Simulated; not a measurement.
**CaO (Fm-3m): Si_O, q = −1**

Aim: the structure, spin and electronic states of Si_O in CaO (Fm-3m) with charge −1. The model is a cell of 54 host atoms with 1 O taken out and 1 Si put in.

Program: an electronic-structure code. Level of theory: plane-wave PAW DFT, r2SCAN; relaxation and single points of a defect supercell at fixed charge in a uniform background. Results are calculated unless marked as measured.

## 1. The starting structure

The cell holds 54 atoms: 27 Ca, 26 O and 1 Si. Cell: a = 10.173 Å, b = 10.173 Å, c = 10.173 Å, α = 60.0°, β = 60.0°, γ = 60.0°. It derives from CaO (space group Fm-3m). Nearest the centre at fractional (0.500, 0.500, 0.500): Si28 at 0.00 Å, Ca51 at 2.40 Å, Ca47 at 2.40 Å, Ca35 at 2.40 Å, Ca45 at 2.40 Å, Ca29 at 2.40 Å, Ca33 at 2.40 Å, O22 at 3.39 Å. The cell carries charge −1.

Coordinates:

```xyz
54
Lattice="0.0000 7.1931 7.1931 7.1931 0.0000 7.1931 7.1931 7.1931 0.0000" Properties=species:S:1:pos:R:3 pbc="T T T"
Ca    0.0000    0.0000    0.0000
O     2.3977    2.3977    2.3977
Ca    2.3977    2.3977    0.0000
O     4.7954    4.7954    2.3977
Ca    4.7954    4.7954    0.0000
O     7.1931    7.1931    2.3977
Ca    2.3977    0.0000    2.3977
O     4.7954    2.3977    4.7954
Ca    4.7954    2.3977    2.3977
O     7.1931    4.7954    4.7954
Ca    7.1931    4.7954    2.3977
O     9.5908    7.1931    4.7954
Ca    4.7954    0.0000    4.7954
O     7.1931    2.3977    7.1931
Ca    7.1931    2.3977    4.7954
O     9.5908    4.7954    7.1931
Ca    9.5908    4.7954    4.7954
O    11.9885    7.1931    7.1931
Ca    0.0000    2.3977    2.3977
O     2.3977    4.7954    4.7954
Ca    2.3977    4.7954    2.3977
O     4.7954    7.1931    4.7954
Ca    4.7954    7.1931    2.3977
O     7.1931    9.5908    4.7954
Ca    2.3977    2.3977    4.7954
O     4.7954    4.7954    7.1931
Ca    4.7954    4.7954    4.7954
Si    7.1931    7.1931    7.1931
Ca    7.1931    7.1931    4.7954
O     9.5908    9.5908    7.1931
Ca    4.7954    2.3977    7.1931
O     7.1931    4.7954    9.5908
Ca    7.1931    4.7954    7.1931
O     9.5908    7.1931    9.5908
Ca    9.5908    7.1931    7.1931
O    11.9885    9.5908    9.5908
Ca    0.0000    4.7954    4.7954
O     2.3977    7.1931    7.1931
Ca    2.3977    7.1931    4.7954
O     4.7954    9.5908    7.1931
Ca    4.7954    9.5908    4.7954
O     7.1931   11.9885    7.1931
Ca    2.3977    4.7954    7.1931
O     4.7954    7.1931    9.5908
Ca    4.7954    7.1931    7.1931
O     7.1931    9.5908    9.5908
Ca    7.1931    9.5908    7.1931
O     9.5908   11.9885    9.5908
Ca    4.7954    4.7954    9.5908
O     7.1931    7.1931   11.9885
Ca    7.1931    7.1931    9.5908
O     9.5908    9.5908   11.9885
Ca    9.5908    9.5908    9.5908
O    11.9885   11.9885   11.9885
```

Known beforehand: the electronic dielectric constant, 3.85, and the static one, 16.67, computed on the host (DFPT, PBEsol, on the r2SCAN cell), and a cell off the functional's own equilibrium shifts the ionic part.

The cell's shortest repeat is 10.2 Å.

The run is spin-polarised, with the moment locked to 1 μB.

## 2. Relaxing the atoms, r2SCAN

Each atom starts 0.05 Å or so off its site in a random direction: a symmetric start keeps its symmetry, and would miss off-centre moves and Jahn–Teller distortions. Forces are taken at one point at (¼, ¼, ¼). The cell holds 1 electron more than the neutral one, with a uniform background that keeps it neutral on the whole. The electron count is odd, so at least one spin is unpaired; this run locks the moment at 1 μB.

Contents of qm1_M1.relax/input.yaml:

```yaml
crystal:
  lattice:
    - [0.0, 2.39769239, 2.39769239]
    - [2.39769239, 0.0, 2.39769239]
    - [2.39769239, 2.39769239, 0.0]
  atoms:
    - { symbol: Ca, position: [0.0, 0.0, 0.0] }
    - { symbol: O, position: [0.5, 0.5, 0.5] }
  supercell: [3, 3, 3]
  defects: [{ substitution: { at: 27, symbol: Si } }]
total_charge: -1
basis:
  ecutwfc: 500
  xc_grid: 2
hamiltonian:
  xc: r2scan
  pseudopotentials: { kind: paw, paw: { folder: soft_1 } }
kpoints:
  mp_grid: { grid: [1, 1, 1], shift: [0.25, 0.25, 0.25] }
magnetization:
  spin_polarized: true
  initial_magnetization: 1
  spin_locking: { lock_magnetization: hard }
scf:
  occupations: { method: fixed }
  max_iter: 80
output:
  forces: true
  charged_corrections: { epsilon: 3.85, static_epsilon: 16.67 }
relax:
  f_tol: 0.02
  max_steps: 80
  random_displacement: { amplitude: 0.05, seed: 2114 }
checkpoint:
  write: "../qm1_M1.relax.run"
  compress: false
  write_wavefunctions: true
  write_every: 100000
```

The run is started by

```
$ dft run input.yaml --threads 4 --pin off --max-ram 15073MiB --backend cpu --events-out ev --progress --plain --runs-dir out
```

Numbers of over 12 decimals in the logs are rounded to 6 here.

What it wrote:

```text
[... repeated set-up lines and file paths are left out, and long positions are rounded to six places ...]
Warning: This run holds its total moment fixed (magnetization.spin_locking.lock_magnetization: hard) and mixes its density by anderson or broyden (scf.mixing.algorithm, typed or taken by auto). [...]
Engine: dft, aarch64-unknown-linux-gnu
Pseudopotentials: kind: paw
Pseudopotential: Ca, paw, valence charge 10, recommended cutoff 500 eV (meta_gga), soft_1/Ca.paw
Pseudopotential: O, paw, valence charge 6, recommended cutoff 500 eV (meta_gga), soft_1/O.paw
Pseudopotential: Si, paw, valence charge 4, recommended cutoff 500 eV (meta_gga), soft_1/Si.paw
Functional definition: r2SCAN
  parameter k0 = 0.174
  parameter k1 = 0.065
  parameter a1 = 4.9479
  exchange = r2scan_x(k0 = k0, k1 = k1, a1 = a1)
  correlation = r2scan_c
Crystal: 54 atoms, lattice volume = 744.345 Å³
Basis set: ecut = 500 eV, 18883 PW (Γ), exchange–correlation on 150×150×150 points (8 copies of the dense FFT grid, shifted against one another)
Bands: 270, of which v1, the nominal top of the filled ones, is band 216 counted from 1 (215 counted from 0)
Symmetry: 1 space group operations
k-points: 1
Non-local potential: Ca, projectors of the file, l = 0: 3, l = 1: 2, l = 2: 2
Non-local potential: O, projectors of the file, l = 0: 2, l = 1: 2, l = 2: 1
Non-local potential: Si, projectors of the file, l = 0: 2, l = 1: 2, l = 2: 1
PAW form: soft (Blöchl's): semilocal exchange-correlation on the pseudo side does not see the compensation charge
PAW frozen core: Ca, regenerated for the run's functional (the file was generated under x = pbe(κ = 0.804, μ = 0.219515), c = pbe(β = 0.066725))
PAW frozen core: O, regenerated for the run's functional (the file was generated under x = pbe(κ = 0.804, μ = 0.219515), c = pbe(β = 0.066725))
PAW frozen core: Si, regenerated for the run's functional (the file was generated under x = pbe(κ = 0.804, μ = 0.219515), c = pbe(β = 0.066725))
PAW one-centre angular grid: Ca, 302 points (default); XC on 160 Gauss nodes
PAW one-centre angular grid: O, 302 points (default); XC on 160 Gauss nodes
PAW one-centre angular grid: Si, 302 points (default); XC on 160 Gauss nodes
Initial density: superposition of atomic densities (chi_scale 0.1, normalization cell, long waves kept (reshape's long-wave potential 0.31 eV rms))
Starting moments: Σ|m| = 1 μB on 54 of 54 sites
Initial wavefunctions: pseudopotential atomic-orbital guess
Functional: x = r2scan, c = r2scan; τ floored in thin density (d = 2e-4 eV/Å³)
SCF iter   1: F=—  HF=-64701.598370 eV  |F-HF|=—  |Δ(HF+E_count)|=         —  Δρ=5.18e-2 (↑4.93e-2 ↓5.18e-2)  dr2=1.02e2  dr2_τ=3.98e-1  dr2_m=3.96e-2  M=1.000 μB ∫|m|=1.047 μB  β_m=1.20  ethr=3.10e-3  ⟨swp⟩=8.0  Hψ=2886  notcnv=0  defer=102
preconditioner: auto → Resta (q_TF=auto, 2.491 Å⁻¹)  ε∞=3.1  [insulator: Δε(μ)=0.012 eV  Ē_g=18.075 eV  n_scr=180 (ndim 8)  ℏωp=26.4 eV  f_vac=0.000  ε∞_Penn≈3.1]
spin=Collinear: Resta preconditioning applied to the charge; magnetization (m = ρ↑ − ρ↓) channel mixes plain (no charge-response kernel on spin).
SCF iter   2: F=—  HF=-64687.862134 eV  |F-HF|=—  |Δ(HF+E_count)|=    1.37e1  Δρ=1.93e-2 (↑1.93e-2 ↓1.84e-2)  dr2=1.49e1  dr2_τ=3.07e-1  dr2_m=1.21e-1  M=1.000 μB ∫|m|=1.235 μB  β_m=1.20  ethr=3.10e-3  ⟨swp⟩=6.0  Hψ=2427  notcnv=0  defer=100  κ⁻¹=1.0e0(r=1)
SCF iter   3: F=—  HF=-64687.556769 eV  |F-HF|=—  |Δ(HF+E_count)|=   3.05e-1  Δρ=1.23e-2 (↑1.19e-2 ↓1.23e-2)  dr2=5.72e0  dr2_τ=5.19e-2  dr2_m=1.19e-2  M=1.000 μB ∫|m|=1.255 μB  β_m=1.20  ethr=3.10e-3  ⟨swp⟩=3.0  Hψ=767  notcnv=0  defer=107  κ⁻¹=3.1e-2(r=2)
SCF iter   4: F=—  HF=-64688.538477 eV  |F-HF|=—  |Δ(HF+E_count)|=   9.82e-1  Δρ=5.98e-3 (↑5.98e-3 ↓5.77e-3)  dr2=9.80e-1  dr2_τ=1.31e-2  dr2_m=1.24e-2  M=1.000 μB ∫|m|=1.245 μB  β_m=1.20  ethr=1.33e-3  ⟨swp⟩=5.0  Hψ=1135  notcnv=0  defer=98  κ⁻¹=9.6e-3(r=3)
SCF iter   5: F=—  HF=-64688.829453 eV  |F-HF|=—  |Δ(HF+E_count)|=   2.91e-1  Δρ=3.07e-3 (↑3.05e-3 ↓3.07e-3)  dr2=1.85e-1  dr2_τ=3.99e-3  dr2_m=6.46e-4  M=1.000 μB ∫|m|=1.203 μB  β_m=1.20  ethr=2.27e-4  ⟨swp⟩=5.0  Hψ=1022  notcnv=0  defer=105  κ⁻¹=1.1e-3(r=4)
SCF iter   6: F=—  HF=-64688.866878 eV  |F-HF|=—  |Δ(HF+E_count)|=   3.74e-2  Δρ=1.53e-3 (↑1.51e-3 ↓1.53e-3)  dr2=4.46e-2  dr2_τ=9.12e-4  dr2_m=5.18e-4  M=1.000 μB ∫|m|=1.180 μB  β_m=1.20  ethr=4.29e-5  ⟨swp⟩=3.5  Hψ=620  notcnv=0  defer=105  κ⁻¹=4.3e-4(r=5)
SCF iter   7: F=—  HF=-64688.882493 eV  |F-HF|=—  |Δ(HF+E_count)|=   1.56e-2  Δρ=4.85e-4 (↑4.16e-4 ↓4.85e-4)  dr2=5.04e-3  dr2_τ=7.64e-5  dr2_m=1.10e-4  M=1.000 μB ∫|m|=1.179 μB  β_m=1.20  ethr=1.04e-5  ⟨swp⟩=4.0  Hψ=680  notcnv=0  defer=105  κ⁻¹=5.1e-5(r=6)
SCF iter   8: F=—  HF=-64688.885603 eV  |F-HF|=—  |Δ(HF+E_count)|=   3.11e-3  Δρ=3.47e-4 (↑2.74e-4 ↓3.47e-4)  dr2=2.67e-3  dr2_τ=3.24e-5  dr2_m=2.32e-5  M=1.000 μB ∫|m|=1.182 μB  β_m=1.20  ethr=1.17e-6  ⟨swp⟩=2.5  Hψ=814  notcnv=0  defer=105  κ⁻¹=7.6e-6(r=7)
SCF iter   9: F=—  HF=-64688.886465 eV  |F-HF|=—  |Δ(HF+E_count)|=   8.62e-4  Δρ=2.15e-4 (↑1.53e-4 ↓2.15e-4)  dr2=1.19e-3  dr2_τ=5.63e-6  dr2_m=1.08e-5  M=1.000 μB ∫|m|=1.181 μB  β_m=1.20  ethr=6.20e-7  ⟨swp⟩=3.0  Hψ=1004  notcnv=0  defer=105  κ⁻¹=1.6e-6(r=8)
SCF iter  10: F=—  HF=-64688.886550 eV  |F-HF|=—  |Δ(HF+E_count)|=   8.53e-5  Δρ=1.27e-4 (↑9.52e-5 ↓1.27e-4)  dr2=4.65e-4  dr2_τ=1.66e-6  dr2_m=3.44e-6  M=1.000 μB ∫|m|=1.180 μB  β_m=1.20  ethr=2.75e-7  ⟨swp⟩=3.0  Hψ=1004  notcnv=0  defer=105  κ⁻¹=5.5e-6(r=8)
SCF iter  11: F=—  HF=-64688.886509 eV  |F-HF|=—  |Δ(HF+E_count)|=   4.10e-5  Δρ=6.96e-5 (↑6.44e-5 ↓6.96e-5)  dr2=1.08e-4  dr2_τ=2.02e-6  dr2_m=7.99e-7  M=1.000 μB ∫|m|=1.180 μB  β_m=1.20  ethr=1.08e-7  ⟨swp⟩=3.0  Hψ=999  notcnv=0  defer=105  κ⁻¹=6.1e-6(r=8)
SCF iter  12: F=—  HF=-64688.886525 eV  |F-HF|=—  |Δ(HF+E_count)|=   1.57e-5  Δρ=3.81e-5 (↑3.79e-5 ↓3.81e-5)  dr2=2.47e-5  dr2_τ=6.95e-7  dr2_m=1.15e-7  M=1.000 μB ∫|m|=1.180 μB  β_m=1.20  ethr=2.51e-8  ⟨swp⟩=3.0  Hψ=998  notcnv=0  defer=105  κ⁻¹=1.5e-5(r=8)
SCF iter  13: F=—  HF=-64688.886533 eV  |F-HF|=—  |Δ(HF+E_count)|=   7.43e-6  Δρ=1.24e-5 (↑1.23e-5 ↓1.24e-5)  dr2=2.41e-6  dr2_τ=6.68e-8  dr2_m=7.61e-8  M=1.000 μB ∫|m|=1.180 μB  β_m=1.20  ethr=2.32e-9  ⟨swp⟩=4.0  Hψ=1531  notcnv=0  κ⁻¹=2.8e-5(r=8)
SCF iter  14: F=-64688.886534 eV  HF=-64688.886534 eV  |F-HF|=2.25e-7  |Δ(HF+E_count)|=   1.21e-6  Δρ=4.83e-6 (↑3.66e-6 ↓4.83e-6)  dr2=3.73e-7  dr2_τ=4.42e-9  dr2_m=1.42e-8  M=1.000 μB ∫|m|=1.180 μB  ethr=5.60e-10  ⟨swp⟩=4.0  Hψ=1392  notcnv=0
SCF 1 converged in 14 iterations: F = -64688.886534 eV  dr2 = 3.73e-7
[...]
SCF iter   2: F=—  HF=-64691.479896 eV  |F-HF|=—  |Δ(HF+E_count)|=   6.18e-4  Δρ=5.44e-5 (↑5.23e-5 ↓5.44e-5)  dr2=8.22e-5  dr2_τ=1.39e-6  dr2_m=1.65e-7  M=1.000 μB ∫|m|=1.210 μB  β_m=1.20  ethr=4.55e-8  ⟨swp⟩=2.0  Hψ=1007  notcnv=0  defer=104  κ⁻¹=1.0e0(r=1)
SCF iter   3: F=—  HF=-64691.481354 eV  |F-HF|=—  |Δ(HF+E_count)|=   1.46e-3  Δρ=3.32e-5 (↑3.03e-5 ↓3.32e-5)  dr2=2.88e-5  dr2_τ=4.01e-7  dr2_m=1.10e-7  M=1.000 μB ∫|m|=1.210 μB  β_m=1.20  ethr=1.91e-8  ⟨swp⟩=2.0  Hψ=607  notcnv=0  defer=98  κ⁻¹=3.1e-2(r=2)
SCF iter   4: F=—  HF=-64691.481355 eV  |F-HF|=—  |Δ(HF+E_count)|=   7.15e-7  Δρ=1.79e-5 (↑1.40e-5 ↓1.79e-5)  dr2=8.70e-6  dr2_τ=6.57e-8  dr2_m=5.24e-8  M=1.000 μB ∫|m|=1.210 μB  β_m=1.20  ethr=6.69e-9  ⟨swp⟩=3.0  Hψ=769  notcnv=0  defer=98  κ⁻¹=1.5e-3(r=3)
SCF iter   5: F=—  HF=-64691.481355 eV  |F-HF|=—  |Δ(HF+E_count)|=   7.73e-7  Δρ=1.16e-5 (↑8.62e-6 ↓1.16e-5)  dr2=4.38e-6  dr2_τ=1.24e-8  dr2_m=2.18e-8  M=1.000 μB ∫|m|=1.210 μB  β_m=1.20  ethr=2.02e-9  ⟨swp⟩=3.0  Hψ=756  notcnv=0  defer=98  κ⁻¹=2.9e-4(r=4)
SCF iter   6: F=—  HF=-64691.481355 eV  |F-HF|=—  |Δ(HF+E_count)|=   2.42e-7  Δρ=5.78e-6 (↑5.17e-6 ↓5.78e-6)  dr2=9.65e-7  dr2_τ=8.46e-9  dr2_m=3.50e-9  M=1.000 μB ∫|m|=1.210 μB  β_m=1.20  ethr=1.02e-9  ⟨swp⟩=3.0  Hψ=918  notcnv=0  defer=100  κ⁻¹=4.1e-5(r=5)
SCF iter   7: F=—  HF=-64691.481355 eV  |F-HF|=—  |Δ(HF+E_count)|=   1.76e-7  Δρ=3.14e-6 (↑2.83e-6 ↓3.14e-6)  dr2=2.95e-7  dr2_τ=2.47e-9  dr2_m=1.76e-9  M=1.000 μB ∫|m|=1.210 μB  β_m=1.20  ethr=2.24e-10  ⟨swp⟩=2.5  Hψ=825  notcnv=0  defer=100  κ⁻¹=3.0e-5(r=6)
SCF iter   8: F=-64691.481355 eV  HF=-64691.481355 eV  |F-HF|=1.62e-8  |Δ(HF+E_count)|=   1.42e-9  Δρ=1.44e-6 (↑1.25e-6 ↓1.44e-6)  dr2=6.01e-8  dr2_τ=3.12e-10  dr2_m=4.07e-10  M=1.000 μB ∫|m|=1.210 μB  ethr=2.32e-11  ⟨swp⟩=2.0  Hψ=1694  notcnv=0
SCF 7 converged in 8 iterations: F = -64691.481355 eV  dr2 = 6.01e-8
relax step   7: F+E_penalty+E_count = -64691.48135492 eV  Δ(F+E_penalty+E_count) = -3.057e-4 eV  max|allowed force component| = 7.922e-3 eV/Å  Δτ_max = 0.0020 Å  (8 SCF iters, accepted)
NSCF: frozen V_eff on 1 k-points
the band table was solved once a step of the walk had ended and its energy, with any forces and stress, was formed, with the checks that follow a solve (2492 applications of the Hamiltonian). They found nothing against the state; [...]
iter 1 solved again at ethr=1.40e-11 eV; its pass at ethr=3.10e-3 eV (dr2=6.01e-8 eV) is discarded
SCF iter   1: F=—  HF=-64691.481355 eV  |F-HF|=—  |Δ(HF+E_count)|=         —  Δρ=1.44e-6 (↑1.26e-6 ↓1.44e-6)  dr2=6.01e-8  dr2_τ=3.14e-10  dr2_m=4.09e-10  M=1.000 μB ∫|m|=1.210 μB  β_m=1.20  ethr=1.40e-11  ⟨swp⟩=1.0  Hψ=1502  notcnv=0
SCF iter   2: F=-64691.481355 eV  HF=-64691.481355 eV  |F-HF|=7.61e-9  |Δ(HF+E_count)|=   1.11e-9  Δρ=1.09e-6 (↑9.38e-7 ↓1.09e-6)  dr2=3.44e-8  dr2_τ=1.29e-10  dr2_m=1.53e-10  M=1.000 μB ∫|m|=1.210 μB  ethr=1.39e-11  ⟨swp⟩=3.0  Hψ=1142  notcnv=0
SCF 8 converged in 2 iterations: F = -64691.481355 eV  dr2 = 3.44e-8
NSCF: frozen V_eff on 1 k-points
the band table was solved once a step of the walk had ended and its energy, with any forces and stress, was formed, with the checks that follow a solve (1749 applications of the Hamiltonian). They found nothing against the state; [...]
SCF converged after 2 iterations
Stability not checked: this state was not tested for a lower state beside it, because the mixer in use, unlike msr1, does not test its closes by its own steps (another_mixer; see scf.mixing.algorithm and scf.lower_state_search)
Magnetization: 1.0000 μB (216.0000 up, 215.0000 down)
Absolute magnetization: 1.2227 μB (∫|ρ↑−ρ↓|, with the PAW one-centre terms)
Spin contamination: 0.0137 ħ² per cell (⟨S²⟩ above its minimum at these occupations)
Per-site moments (μB) at R_I (Å): [(0.000612919, 0.960264), (-6.506550879889713e-5, 0.986682), (9.353192519097938e-6, 0.960402), [... 51 left out ...]
Free energy (F): -64691.481355 eV
Harris-Foulkes:  -64691.481355 eV  (|F-HF|=7.61e-9)
Internal energy: -64691.481355 eV  (E = F + TS)
E sigma→0 (E₀):  -64691.481355 eV
Fermi energy:    10.420511 (↑ 10.296495, ↓ 10.420511) eV
--- Per-component energies (eV) ---
  E_band       = -2963.031271
  E_kinetic    = 11435.112060
  E_local      = -24030.278333  (includes V_loc(G=0)·N_el)
  E_nonlocal   = 3795.125045
  E_hartree    = 8044.327384
  E_xc         = -5401.638145
  E_vxc        = -7664.849584  (∫ρ·V_xc dr)
  E_paw        = -28325.208926  (= ΣΔE_a)
  E_vpaw       = -3054.659492  (= ΣTr[D̂ρ^β])
  E_aug_tail   = 0.007035  (compensation charges beyond the density's cutoff)
  E_vtau       = 467.856865  (kinetic-family band-sum trace: ∫τ·v_τ [+ j·A + Jᵃ·Aᵃ] dr)
  E_ewald      = -30202.062604
  E_core_change = -6.864872  (= ΣΔE_core)
  E_smearing   = -0.000000  (= −TS)
  E_closure    = 0.000000  (closes the sum)
  E_deformation_potential = -19.524413  (in the stress; not in F)
  Σ components = -64691.481355   (vs F -64691.481355, Δ=0.00e0)
--- Forces (eV/Å), atoms counted from 1 ---
  atom   1  Ca    -0.00166043    -0.00015442     0.00250512
  atom   2  O      0.00134181     0.00258625    -0.00188542
  [... 9 atoms left out ...]
  atom  12  O      0.00051387    -0.00195170     0.00025200
  [... 15 atoms left out ...]
  atom  28  Si     0.00339964     0.00183995    -0.00233598
  atom  29  Ca    -0.00175774    -0.00396800    -0.00000239
  atom  30  O      0.00350130     0.00250618     0.00318429
  [... 1 atom left out ...]
  atom  32  O      0.00152769     0.00299991    -0.00297289
  atom  33  Ca     0.00208461    -0.00313339    -0.00372605
  [... 1 atom left out ...]
  atom  35  Ca    -0.00457309    -0.00482237     0.00195995
  [... 9 atoms left out ...]
  atom  45  Ca     0.00784010     0.00415004     0.00054129
  [... 1 atom left out ...]
  atom  47  Ca    -0.00374640     0.00395602     0.00533917
  [... 3 atoms left out ...]
  atom  51  Ca     0.00199195     0.00464877     0.00060347
  [... 3 atoms left out ...]
  max |Σ_I F_I| component: 3.65e-2 eV/Å
--- Charged-cell corrections in eV (Makov–Payne, q = -1.000 e, ε = 16.670) ---
  F (periodic)     = -64691.481355  (uncorrected; the corrections below are reported, never added to it)
  E_corr1          = +0.137647  (monopole, q²α_M/2εL)
  F Makov-Payne    = -64691.343708  (F + E_corr1; no measured alignment; for a localised charge, not one spread in a band: unchecked)
  no potential alignment in this run, which stands beside a crystal: run the host's input off dft write-host-input, and read the two finished runs by dft place-levels (neither reads a slab, a wire or a sheet, whose cell leaves a vacuum)
--- Band table (eV) ---
  k-point 0 ↑: bands = ["-31.5268", "-31.5092", "-31.4933", "-31.4896", [... 262 left out ...] "15.9080", "15.9127", "15.9246", "15.9702"]
  k-point 0 ↓: bands = ["-31.5267", "-31.5094", "-31.4932", "-31.4897", [... 262 left out ...] "15.9255", "15.9269", "15.9316", "15.9812"]
--- Relaxed structure (7 steps of the walk, 7 accepted, 0 SCFs on fresh bases) ---
  F+E_penalty+E_count = -64691.48135492 eV   max|allowed force component| = 7.922e-3 eV/Å
  atoms:
    - { symbol: Ca, position: [0.000625, -0.000414, 0.000436] }
    - { symbol: O, position: [0.167664, 0.165776, 0.166812] }
    [... 9 atoms left out ...]
    - { symbol: O, position: [0.158444, 0.499334, 0.843674] }
    [... 15 atoms left out ...]
    - { symbol: Si, position: [0.500675, 0.499620, 0.500283] }
    - { symbol: Ca, position: [0.320176, 0.321688, 0.678776] }
    - { symbol: O, position: [0.499937, 0.499413, 0.843195] }
    [... 1 atom left out ...]
    - { symbol: O, position: [0.500664, 0.838119, 0.162080] }
    - { symbol: Ca, position: [0.320769, 0.677137, 0.322506] }
    [... 1 atom left out ...]
    - { symbol: Ca, position: [0.319207, 0.679944, 0.681724] }
    [... 9 atoms left out ...]
    - { symbol: Ca, position: [0.682090, 0.319049, 0.319234] }
    [... 1 atom left out ...]
    - { symbol: Ca, position: [0.680308, 0.322167, 0.678444] }
    [... 3 atoms left out ...]
    - { symbol: Ca, position: [0.681140, 0.677496, 0.322237] }
    [... 3 atoms left out ...]
```

Elapsed: 4.5 min, on 4 threads of Arm Neoverse V2, shared host; peak memory 3.2 GiB.

Step by step:

| step | energy less that of the first step (eV) | largest force component (eV/Å) |
| --- | --- | --- |
| 1 | 0.0000 | 3.7740 |
| 2 | -2.3209 | 0.6199 |
| 3 | -2.4515 | 0.4739 |
| 4 | -2.5759 | 0.2759 |
| 5 | -2.5839 | 0.1646 |
| 6 | -2.5945 | 0.0213 |
| 7 | -2.5948 | 0.0079 |

The atoms that moved most (Å, from the sites as typed, ahead of the random displacement, the mean shift of all atoms taken out):

| atom | dx | dy | dz | length |
| --- | --- | --- | --- | --- |
| Ca45 | -0.204 | 0.001 | 0.006 | 0.205 |
| Ca35 | 0.204 | -0.001 | -0.008 | 0.204 |
| Ca51 | -0.002 | 0.016 | 0.180 | 0.181 |
| Ca29 | 0.003 | -0.016 | -0.180 | 0.181 |
| Ca33 | -0.003 | -0.176 | -0.017 | 0.177 |
| Ca47 | 0.004 | 0.175 | 0.016 | 0.176 |
| O10 | 0.000 | -0.071 | -0.072 | 0.101 |
| O46 | 0.000 | 0.071 | 0.072 | 0.101 |

The largest force component ends at 0.0079 eV/Å, within the tolerance of 0.02 eV/Å. The energy fell by 2.59 eV, counted from the randomly displaced start.

Neighbours of Si28 at the end:

| atom | distance (Å) |
| --- | --- |
| Ca33 | 2.573 |
| Ca47 | 2.574 |
| Ca51 | 2.578 |
| Ca29 | 2.578 |
| Ca45 | 2.601 |
| Ca35 | 2.602 |
| O32 | 3.442 |
| O24 | 3.444 |
| O40 | 3.480 |
| O16 | 3.480 |
| O22 | 3.481 |
| O34 | 3.481 |
| O26 | 3.482 |
| O30 | 3.484 |
| O44 | 3.486 |
| O12 | 3.487 |

(Continued in part 2 of 2.)

[Logs are printed without paths, hosts, clocks, repeated set-up lines and the standing remarks that a program may print on its own settings, such as how far it seeks lower states.]

[Hosts, paths, dates, database ids (printed as entryN), source tags and the programs' standing remarks are cut or masked in the printed files.]

[A defect's name tells the site on which it was built; relaxed atoms can leave that site.]

[For some hosts the program warned that the k-mesh of the response run may be too coarse for force constants and the static dielectric constant; such warnings are not shown here.]
